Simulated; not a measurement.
## MnRh: which magnetic order is lowest

Does MnRh prefer parallel or opposed moments?

Program: an electronic-structure code. Level of theory: PBEsol; plane-wave spin-polarised DFT, collinear, PAW, self-consistent single point; PAW set soft_1. Results are calculated unless marked as measured.

Most raw output is cut from this account.

### 1. Set-up

Symmetry: P4/mmm, No. 123, tetragonal system. Conventional cell: a = 2.779 Å, b = 2.779 Å, c = 3.560 Å, α = 90.00°, β = 90.00°, γ = 90.00°. Nearest to Mn lie 8 Rh at 2.65 Å and 4 Mn at 2.78 Å. Nearest to Rh lie 8 Mn at 2.65 Å and 4 Rh at 2.78 Å. Farther neighbours are not listed.

### 2. Order 1, typed as ferro +

The density is converged from the given moments; the state reached depends on that start.

All moments start parallel, the simplest order.

The input, input.yaml:

```yaml
crystal:
  lattice:
    - [2.7789296501, 0.0, 0.0]
    - [0.0, 2.7789296501, 0.0]
    - [0.0, 0.0, 3.56]
  atoms:
    - { symbol: Mn, position: [0.0, 0.0, 0.0], spin: 3.5 }
    - { symbol: Rh, position: [0.5, 0.5, 0.5] }
magnetization:
  spin_polarized: true
kpoints:
  mp_grid: { grid: [14, 14, 12] }
hamiltonian:
  xc: pbesol
  pseudopotentials: { kind: paw, paw: { folder: soft_1 }, xc_functional: pbe }
scf:
  occupations: { method: fermi_dirac, width: 0.1 }
  lower_state_search: "off"
checkpoint:
  write: ground.run
  compress: false
  write_wavefunctions: false
  write_every: 100000
```

Launch:

```console
$ dft run input.yaml --threads 4 --pin off --max-ram 8192MiB --backend cpu --events-out ev --progress --plain --runs-dir out
```

The job ended after 4.8 s (4 threads of Intel Xeon Platinum 8488C (Sapphire Rapids), shared host; peak memory 0.49 GiB).

Site moment by atom:

| atom | site moment (μB) |
| --- | --- |
| Mn1 | 3.18 |
| Rh2 | 0.09 |

The run ends ferromagnetic, with moments up to 3.18 μB.

### 3. Start 2: antiferro q=(1/2,1/2,0) +−

Wavevectors q are in fractions of the reciprocal vectors of the first cell as typed.

Opposed moments come next; the k mesh has the same density, so that energies compare.

The cell is doubled to 4 atoms to hold this order.

input.yaml, the sections that differ from step 2:

```yaml
crystal:
  lattice:
    - [5.5578593002, 0.0, 0.0]
    - [2.7789296501, 2.7789296501, 0.0]
    - [0.0, 0.0, 3.56]
  atoms:
    - { symbol: Mn, position: [0.0, 0.0, 0.0], spin: 3.5 }
    - { symbol: Mn, position: [0.5, 0.0, 0.0], spin: -3.5 }
    - { symbol: Rh, position: [0.0, 0.5, 0.5] }
    - { symbol: Rh, position: [0.5, 0.5, 0.5] }
kpoints:
  mp_grid: { grid: [7, 14, 12] }
# magnetization, hamiltonian, scf, checkpoint: as in step 2
```

It took 6.1 s on 4 threads; peak memory 0.66 GiB; 18 s of CPU time.

Site moment by atom:

| atom | site moment (μB) |
| --- | --- |
| Mn1 | 3.15 |
| Mn2 | -3.15 |
| Rh3 | 0.00 |
| Rh4 | 0.00 |

The run ends antiferromagnetic, with moments up to 3.15 μB, 181 meV an atom below the first run in free energy.

### 4. Order 3, typed as antiferro q=(0,1/2,1/2) +−

A self-consistent run from these starting moments shows which magnetic state they lead to.

The cell is doubled to 4 atoms to hold this order.

This run holds the same structure in another cell (a 5.558 → 2.779 Å, b 3.930 → 5.558 Å, c 3.560 → 4.516 Å, α 90.0 → 52.0°, γ 45.0 → 90.0°).

input.yaml, the sections that differ from step 3:

```yaml
crystal:
  lattice:
    - [2.7789296501, 0.0, 0.0]
    - [0.0, 5.5578593002, 0.0]
    - [0.0, 2.7789296501, 3.56]
  atoms:
    - { symbol: Mn, position: [0.0, 0.0, 0.0], spin: 3.5 }
    - { symbol: Mn, position: [0.0, 0.5, 0.0], spin: -3.5 }
    - { symbol: Rh, position: [0.5, 0.0, 0.5] }
    - { symbol: Rh, position: [0.5, 0.5, 0.5] }
kpoints:
  mp_grid: { grid: [14, 11, 11] }
# magnetization, hamiltonian, scf, checkpoint: as in step 3
```

The job ended after 12 s (4 threads; peak memory 0.97 GiB).

Site moment by atom:

| atom | site moment (μB) |
| --- | --- |
| Mn1 | 3.21 |
| Mn2 | -3.21 |
| Rh3 | 0.00 |
| Rh4 | 0.00 |

The run ends antiferromagnetic, with moments up to 3.21 μB, 83.0 meV an atom below the first run in free energy.

### 5. Order 4, typed as antiferro q=(0,1/2,0) +−

This order needs a doubled cell of 4 atoms.

This run holds the same structure in another cell (c 4.516 → 3.560 Å, α 52.0 → 90.0°).

input.yaml, the sections that differ from step 4:

```yaml
crystal:
  lattice:
    - [2.7789296501, 0.0, 0.0]
    - [0.0, 5.5578593002, 0.0]
    - [0.0, 0.0, 3.56]
  atoms:
    - { symbol: Mn, position: [0.0, 0.0, 0.0], spin: 3.5 }
    - { symbol: Mn, position: [0.0, 0.5, 0.0], spin: -3.5 }
    - { symbol: Rh, position: [0.5, 0.25, 0.5] }
    - { symbol: Rh, position: [0.5, 0.75, 0.5] }
kpoints:
  mp_grid: { grid: [14, 7, 12] }
# magnetization, hamiltonian, scf, checkpoint: as in step 4
```

Wall time 9.4 s (4 threads); peak memory 0.83 GiB; 27 s of CPU time.

The run ends antiferromagnetic, with moments up to 3.14 μB, 69.4 meV an atom below the first run in free energy.

### 6. Start 5: antiferro q=(0,0,1/2) +−

This order needs a doubled cell of 4 atoms.

This run holds the same structure in another cell (b 5.558 → 2.779 Å, c 3.560 → 7.120 Å).

input.yaml, the sections that differ from step 5:

```yaml
crystal:
  lattice:
    - [2.7789296501, 0.0, 0.0]
    - [0.0, 2.7789296501, 0.0]
    - [0.0, 0.0, 7.12]
  atoms:
    - { symbol: Mn, position: [0.0, 0.0, 0.0], spin: 3.5 }
    - { symbol: Mn, position: [0.0, 0.0, 0.5], spin: -3.5 }
    - { symbol: Rh, position: [0.5, 0.5, 0.25] }
    - { symbol: Rh, position: [0.5, 0.5, 0.75] }
kpoints:
  mp_grid: { grid: [14, 14, 6] }
# magnetization, hamiltonian, scf, checkpoint: as in step 5
```

It took 5.7 s on 4 threads; peak memory 0.66 GiB; 17 s of CPU time.

The run ends antiferromagnetic, with moments up to 3.25 μB, 17.4 meV an atom below the first run in free energy.

### 7. Energies of the orders

Lowest of the starts tried; no proof of the ground state. Ranking, by row:

| typed order | final state | order kept | energy over the lowest (meV an atom) | energy (meV a magnetic atom) | largest moment (μB) | net moment (μB a cell) | atoms |
| --- | --- | --- | --- | --- | --- | --- | --- |
| antiferro q=(1/2,1/2,0) +- | antiferromagnetic | yes | 0 | 0 | 3.148 | 0 | 4 |
| antiferro q=(0,1/2,1/2) +- | antiferromagnetic | yes | 97.71 | 195.4 | 3.212 | 0 | 4 |
| antiferro q=(0,1/2,0) +- | antiferromagnetic | yes | 111.4 | 222.8 | 3.137 | 0 | 4 |
| antiferro q=(0,0,1/2) +- | antiferromagnetic | yes | 163.3 | 326.6 | 3.245 | 0 | 4 |
| ferro + | ferromagnetic | yes | 180.7 | 361.5 | 3.177 | 3.349 | 2 |

### 8. Check by the couplings

Couplings from a run on the lowest state (constrained moments), the nearest shells, then any above a tenth of the largest J:

| pair | distance (Å) | mean J (meV) | range within the shell (meV) |
| --- | --- | --- | --- |
| Mn–Mn | 2.78 | -26.8 | 0 |
| Mn–Mn | 3.56 | 5.03 | 0 |
| Mn–Mn | 3.93 | -1.07 | 0 |
| Mn–Mn | 4.52 | -5.38 | 0 |
| Mn–Mn | 5.30 | 6.90 | 0 |
| Mn–Mn | 5.56 | -7.95 | 0 |
| Mn–Mn | 6.21 | -0.788 | 0 |
| Mn–Mn | 6.60 | -0.851 | 0 |

With E = −Σ J e·e over ordered pairs, summed pair by pair out to 10.96 Å, the orders cost (meV a magnetic atom):

| typed order | self-consistent | from the couplings |
| --- | --- | --- |
| antiferro q=(1/2,1/2,0) +- | 0.0 | 0.0 |
| antiferro q=(0,1/2,1/2) +- | 195.4 | 151.7 |
| antiferro q=(0,1/2,0) +- | 222.8 | 256.4 |
| antiferro q=(0,0,1/2) +- | 326.6 | 333.5 |
| ferro + | 361.5 | 305.4 |

### 9. Summary of results

```json
{
  "lowest state found": "antiferromagnetic (typed antiferro q=(1/2,1/2,0) +−)",
  "largest site moment in that state": "3.15 μB",
  "net moment a cell in that state": "0 μB",
  "next state": "antiferromagnetic, 195 meV a magnetic atom higher"
}
```

**Reading.** Of the runs that finished, the antiferromagnetic state from the start «antiferro q=(1/2,1/2,0) +−» lies lowest, with moments up to 3.15 μB, 195 meV a magnetic atom below the next, another antiferromagnetic state. The moments on Mn change by no more than 4 % between the orders, so they keep their size. The couplings rank the orders otherwise than the self-consistent runs; why was not tested.

What this leaves open: The k meshes of the cells are not all equivalent, which blurs small differences. Only free energies at a smearing of 0.1 eV are compared; with states at the Fermi level the differences shift at zero width. Only 5 distinct collinear end states were compared; further patterns, canted and longer-period orders are not in the ranking. The cell is a database entry; whether it is the phase that this substance takes at low temperature was not checked, so the results belong to this structure alone. The program's own search for lower states was off in the run that this rests on.

[Logs and program files are shortened in this print: banners, set-up blocks, solver, clock and traceback lines can be left out without a mark of their own.]

[Logs are printed without paths, hosts, clocks, repeated set-up lines and the standing remarks that a program may print on its own settings, such as how far it seeks lower states.]

[Hosts, paths, dates, database ids (printed as entryN), source tags and the programs' standing remarks are cut or masked in the printed files.]

[Where a cell is said to come from a database of computed structures, the database is the Materials Project.]
